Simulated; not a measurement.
# Lattice dynamics of TiBrO (Pmmn)

Aim: the vibrations of TiBrO (Pmmn), their spectra, and whether the structure is stable.

Main program and level: unnamed code; DFT PBEsol, scalar-relativistic, plane waves, PAW.

**What experiment says.**

For TiOBr, high-temperature orthorhombic (single crystal, chemical vapour transport, 100 K), “Symmetry disquisition on the TiOX phase diagram” (2007, arxiv:0704.0170) gives, by polarised Raman, 532 nm: Raman mode (Ag mode 1 (mainly Br motion along c)) 142.7 cm⁻¹; Raman mode (Ag mode 2 (mainly Ti motion along c)) 329.8 cm⁻¹; Raman mode (Ag mode 3 (mainly O motion along c)) 389.9 cm⁻¹.

Most raw output is cut from this account.

## 1. The starting structure

It takes space group Pmmn (No. 59, orthorhombic). Conventional cell: a = 3.487 Å, b = 3.787 Å, c = 8.529 Å, α = 90.00°, β = 90.00°, γ = 90.00°. Ti has 4 O at 1.95 to 2.24 Å and 2 Br at 2.54 Å nearest. Nearest to Br lie 2 Ti at 2.54 Å. O has 4 Ti at 1.95 to 2.24 Å nearest. Farther neighbours and most contacts between anions are not listed.

## 2. Rough relaxation

The start is far from rest, so a relaxation with loose tolerances brings it close first.

input.yaml

```yaml
crystal:
  lattice:
    - [3.487, 0.0, 0.0]
    - [0.0, 3.787, 0.0]
    - [0.0, 0.0, 8.529]
  atoms:
    - { symbol: Ti, position: [0.0, 0.5, 0.1108] }
    - { symbol: Ti, position: [0.5, 0.0, 0.8892] }
    - { symbol: Br, position: [0.5, 0.5, 0.328] }
    - { symbol: Br, position: [0.0, 0.0, 0.672] }
    - { symbol: O, position: [0.5, 0.5, 0.945] }
    - { symbol: O, position: [0.0, 0.0, 0.055] }
kpoints:
  mp_grid: { grid: [6, 6, 4] }
hamiltonian:
  xc: pbesol
scf:
  occupations: { method: gaussian, width: 0.1 }
output:
  forces: true
  stress: true
  eigenvalues: true
relax:
  adjacent_minimum: "off"
  f_tol: 0.05
  max_steps: 80
  cell: { stress_tol: 0.5 }
```

Command:

```bash
> dft run input.yaml --threads 16 --pin off --max-ram 61440MiB --backend cuda --events-out ev --progress --plain --runs-dir out
```

Elapsed: 6 s, on 1 × NVIDIA GB200 with 16 threads of Arm Neoverse V2, shared host; peak memory 1.1 GiB.

This run has no spin polarisation, although Ti can carry a moment.

The steps of the relaxation:

```tsv
step	energy less that of the first step (eV)	largest force component (eV/Å)	pressure (GPa)	volume (Å³)
1	0.0000	0.7147	-4.02	112.63
2	-0.1915	0.5464	-0.42	108.26
3	-0.3231	0.7891	1.60	108.21
4	-0.4305	0.2297	2.96	111.14
5	-0.6100	0.2302	0.33	113.87
6	-0.6153	0.0523	-0.05	113.88
7	-0.6190	0.0549	-0.26	112.67
8	-0.6218	0.0226	-0.13	111.83
9	-0.6274	0.0204	0.12	109.04
10	-0.6274	0.0206	0.11	109.04
```

The log counts 1 steps on a newly chosen plane-wave basis, not all of them marked here; energy and pressure can jump at such steps.

The run keeps the 8 symmetry operations that it works with, so distortions that break them were not tested.

```tsv
conventional cell, symmetrised	before	after	change
a (Å)	3.487	3.328	-4.6 %
b (Å)	3.787	3.970	+4.8 %
c (Å)	8.529	8.253	-3.2 %
volume (Å³/atom)	18.77	18.17	-3.2 %
```

The atoms that moved most (Å, as changes of fractional coordinates times the final cell):

```tsv
atom	dx	dy	dz	length
Ti2	0.000	0.000	0.269	0.269
Ti1	0.000	0.000	-0.269	0.269
Br3	0.000	0.000	-0.128	0.128
Br4	0.000	0.000	0.128	0.128
O5	0.000	0.000	-0.123	0.123
O6	0.000	0.000	0.123	0.123
```

The relaxed structure:

```xyz
6
Lattice="3.3281 0.0000 0.0000 0.0000 3.9697 0.0000 0.0000 0.0000 8.2529" Properties=species:S:1:pos:R:3 pbc="T T T"
Ti    0.0000    1.9849    0.6451
Ti    1.6641    0.0000    7.6077
Br    1.6641    1.9849    2.5791
Br    0.0000    0.0000    5.6737
O     1.6641    1.9849    7.6756
O     0.0000    0.0000    0.5773
```

This step gave:

```yaml
pressure: 0.1091 GPa
volume_per_atom: 18.17 Å³
gap_on_the_k_mesh: 0 eV
```

In this step the volume went from 18.77 to 18.17 Å³/atom.

## 3. Relaxation

The cell and atoms are relaxed, since residual forces and stress would shift the frequencies.

input.yaml

```yaml
crystal:
  lattice:
    - [3.3281421778, 0.0, 0.0]
    - [0.0, 3.9697274983, 0.0]
    - [0.0, 0.0, 8.2528691389]
  atoms:
    - { symbol: Ti, position: [0.0, 0.5, 0.0781698586] }
    - { symbol: Ti, position: [0.5, 0.0, 0.9218301414] }
    - { symbol: Br, position: [0.5, 0.5, 0.312512464] }
    - { symbol: Br, position: [0.0, 0.0, 0.687487536] }
    - { symbol: O, position: [0.5, 0.5, 0.9300481257] }
    - { symbol: O, position: [0.0, 0.0, 0.0699518743] }
kpoints:
  mp_grid: { grid: [10, 8, 4] }
hamiltonian:
  xc: pbesol
scf:
  occupations: { method: gaussian, width: 0.1 }
output:
  forces: true
  stress: true
  eigenvalues: true
relax:
  adjacent_minimum: "off"
  f_tol: 0.005
  max_steps: 80
  cell: { stress_tol: 0.05 }
```

The job ended after 6.8 s (1 × NVIDIA GB200 with 16 threads; peak memory 1.1 GiB).

The steps of the relaxation:

```tsv
step	energy less that of the first step (eV)	largest force component (eV/Å)	pressure (GPa)	volume (Å³)
1	0.0000	0.2468	0.21	109.04
2	-0.0076	0.2133	-0.12	109.18
3	0.0989	1.0478	-0.69	111.16
4	-0.0283	0.1176	-0.52	109.74
5	-0.0285	0.1712	0.69	109.10
6	-0.0313	0.0073	-0.09	109.76
7	-0.0315	0.0030	0.06	109.64
8	-0.0313	0.0032	0.01	109.77
9*	-0.0325	0.0031	0.03	109.77
```

Relaxation steps marked * repeat the geometry before them on a plane-wave basis chosen anew for their cell, so energy and pressure can jump there. Relaxation steps 3, 5 were tried and not accepted.

The run keeps the 8 symmetry operations that it works with, so distortions that break them were not tested.

```tsv
conventional cell, symmetrised	before	after	change
a (Å)	3.328	3.344	+0.5 %
b (Å)	3.970	4.024	+1.4 %
c (Å)	8.253	8.158	-1.1 %
volume (Å³/atom)	18.17	18.29	+0.7 %
```

The atoms that moved most (Å, as changes of fractional coordinates times the final cell):

```tsv
atom	dx	dy	dz	length
Ti2	0.000	0.000	0.046	0.046
Ti1	0.000	0.000	-0.046	0.046
O5	0.000	0.000	0.029	0.029
O6	0.000	0.000	-0.029	0.029
```

The relaxed structure:

```xyz
6
Lattice="3.3436 0.0000 0.0000 0.0000 4.0240 0.0000 0.0000 0.0000 8.1583" Properties=species:S:1:pos:R:3 pbc="T T T"
Ti    0.0000    2.0120    0.5918
Ti    1.6718    0.0000    7.5665
Br    1.6718    2.0120    2.5491
Br    0.0000    0.0000    5.6092
O     1.6718    2.0120    7.6170
O     0.0000    0.0000    0.5413
```

This step gave:

* pressure: 0.03173 GPa
* volume per atom: 18.29 Å³

In this step the volume went from 18.17 to 18.29 Å³/atom.

## 4. Relaxing to small forces for the phonons

Phonons need a cell at rest on their own settings, so the relaxation is repeated with tight tolerances on forces and stress, using the mesh and the filling of the phonon run that follows.

input.yaml

```yaml
crystal:
  lattice:
    - [3.3435731001, 0.0, 0.0]
    - [0.0, 4.0240270019, 0.0]
    - [0.0, 0.0, 8.1583000363]
  atoms:
    - { symbol: Ti, position: [0.0, 0.5, 0.0725398605] }
    - { symbol: Ti, position: [0.5, 0.0, 0.9274601395] }
    - { symbol: Br, position: [0.5, 0.5, 0.3124593792] }
    - { symbol: Br, position: [0.0, 0.0, 0.6875406208] }
    - { symbol: O, position: [0.5, 0.5, 0.9336514361] }
    - { symbol: O, position: [0.0, 0.0, 0.0663485639] }
kpoints:
  mp_grid: { grid: [10, 8, 4] }
hamiltonian:
  xc: pbesol
scf:
  occupations: { method: methfessel_paxton, width: 0.15 }
output:
  forces: true
  stress: true
  eigenvalues: true
relax:
  adjacent_minimum: "off"
  f_tol: 0.001
  max_steps: 60
  cell: { stress_tol: 0.01 }
```

The job ended after 6 s (1 × NVIDIA GB200 with 16 threads; peak memory 1.1 GiB).

Little changed from the start: no atom moved by 0.005 Å and no cell edge by 0.1 %.

This step gave:

```
pressure        : -2.68e-4 GPa
volume per atom : 18.30 Å³
```

The largest force component left is 0.27 meV/Å and the pressure is 0.000 GPa, within the tolerances set. The cell now holds 18.30 Å³/atom.

## 5. Zone-centre response

The zone centre is the only wavevector solved here; it holds the modes that light can see, as far as symmetry allows. No field response is asked, since the mesh shows no gap.

input.yaml

```yaml
crystal:
  lattice:
    - [3.3444709971, 0.0, 0.0]
    - [0.0, 4.0259737276, 0.0]
    - [0.0, 0.0, 8.1525945742]
  atoms:
    - { symbol: Ti, position: [0.0, 0.5, 0.0723077524] }
    - { symbol: Ti, position: [0.5, 0.0, 0.9276922476] }
    - { symbol: Br, position: [0.5, 0.5, 0.3124993922] }
    - { symbol: Br, position: [0.0, 0.0, 0.6875006078] }
    - { symbol: O, position: [0.5, 0.5, 0.9336574163] }
    - { symbol: O, position: [0.0, 0.0, 0.0663425837] }
kpoints:
  mp_grid: { grid: [10, 8, 4] }
hamiltonian:
  xc: pbesol
scf:
  occupations: { method: methfessel_paxton, width: 0.15 }
output:
  eigenvalues: true
phonons:
  method: dfpt
```

The job ended after 4.9 s (1 × NVIDIA GB200 with 16 threads; peak memory 3.3 GiB).

This step gave:

- sum-rule residual before enforcement: 1.23e-4 eV/Å²
- point group: mmm
- highest optical mode at the zone centre (no LO-TO term): 562.5 cm⁻¹
- lowest optical zone-centre mode: 66.79 cm⁻¹

Patterns of degenerate modes are one choice out of their space. Modes at Γ, with each element's share of the kinetic energy:

```tsv
mode	frequency (cm⁻¹)	symmetry	Ti %	Br %	O %
1	0.0	acoustic	33	56	11
2	0.0	acoustic	33	56	11
3	0.0	acoustic	33	56	11
4	66.8	B3g	1	99	0
5	97.1	B2g	3	97	0
6	101.2	B2u	42	44	14
7	132.9	Ag	17	82	1
8	145.8	B3u	45	44	11
9	192.7	B2g	86	3	11
10	225.0	B3g	84	1	14
11	259.9	B1u	43	44	13
12	309.5	Ag	79	18	3
13	414.9	Ag	4	0	96
14	471.7	B2g	12	0	88
15	475.1	B1u	24	0	76
16	490.7	B3u	22	0	78
17	539.0	B2u	25	0	75
18	562.5	B3g	15	0	85
```

Displacements in mode 4 (66.8 cm⁻¹), the largest set to 1:
```
Ti1  0.00  0.13  0.00
Ti2  0.00 -0.13  0.00
Br3  0.00  1.00  0.00
Br4  0.00 -1.00  0.00
O5   0.00 -0.12  0.00
O6   0.00  0.12  0.00
```

Displacements in mode 11 (259.9 cm⁻¹), the largest set to 1:
```
Ti1  0.00  0.00 -1.00
Ti2  0.00  0.00 -1.00
Br3  0.00  0.00  0.79
Br4  0.00  0.00  0.79
O5   0.00  0.00 -0.95
O6   0.00  0.00 -0.95
```

Before it was imposed, the acoustic sum rule was missed by 1.2e-4 eV/Å². Small misses are needed for a sound result but don't prove that mesh and cutoff are converged. The lowest optical mode is real, 66.8 cm⁻¹.

## 6. Outcome

```
space group after relaxation (within 0.01 Å)            : Pmmn
volume per atom                                         : 18.3 Å³
electronic character                                    : no gap on this mesh
highest optical mode at the zone centre (no LO-TO term) : 562 cm⁻¹
lowest optical zone-centre mode                         : 66.8 cm⁻¹
imaginary modes at Γ (the only wavevector solved)       : none
```

In words: The structure is stable against zone-centre distortions, since no mode there is imaginary; other wavevectors were not solved, so zone-boundary instabilities are untested. The optical modes at Γ span 67 to 562 cm⁻¹. No dispersion was computed. The highest mode in this list at Γ, 562.5 cm⁻¹, is mostly motion of O (85 % of the kinetic energy). With no gap, or one that is small against the smearing, the frequencies hang on the k mesh and the smearing, most of all near Kohn anomalies. These are harmonic frequencies at zero temperature: anharmonic shifts, linewidths and thermal expansion are left out.

Calculation against experiment:

| quantity | measured | PBEsol, PAW |
| --- | --- | --- |
| Raman mode, Ag mode 1 (mainly Br motion … (cm⁻¹) | 142.7 | 133 (-6.9 %) |
| Raman mode, Ag mode 2 (mainly Ti motion … (cm⁻¹) | 329.8 | 310 (-6.2 %) |
| Raman mode, Ag mode 3 (mainly O motion … (cm⁻¹) | 389.9 | 415 (+6.4 %) |

Measured values from arxiv:0704.0170 (2007).

Verdict: Measured modes were matched to the nearest mode of that symmetry; at PBEsol, PAW, 3 of them have a partner, and the computed frequencies miss them by 6.5 % on average (mean signed -2.2 %). The magnetic state of these runs (no moments) need not be that of the sample, so the match is not graded. For Raman mode the calculation has a static lattice, without zero-point motion or thermal expansion (measured at up to 100 K).

[Logs are printed without paths, hosts, clocks, repeated set-up lines and the standing remarks that a program may print on its own settings, such as how far it seeks lower states.]

[Hosts, paths, dates, database ids (printed as entryN), source tags and the programs' standing remarks are cut or masked in the printed files.]
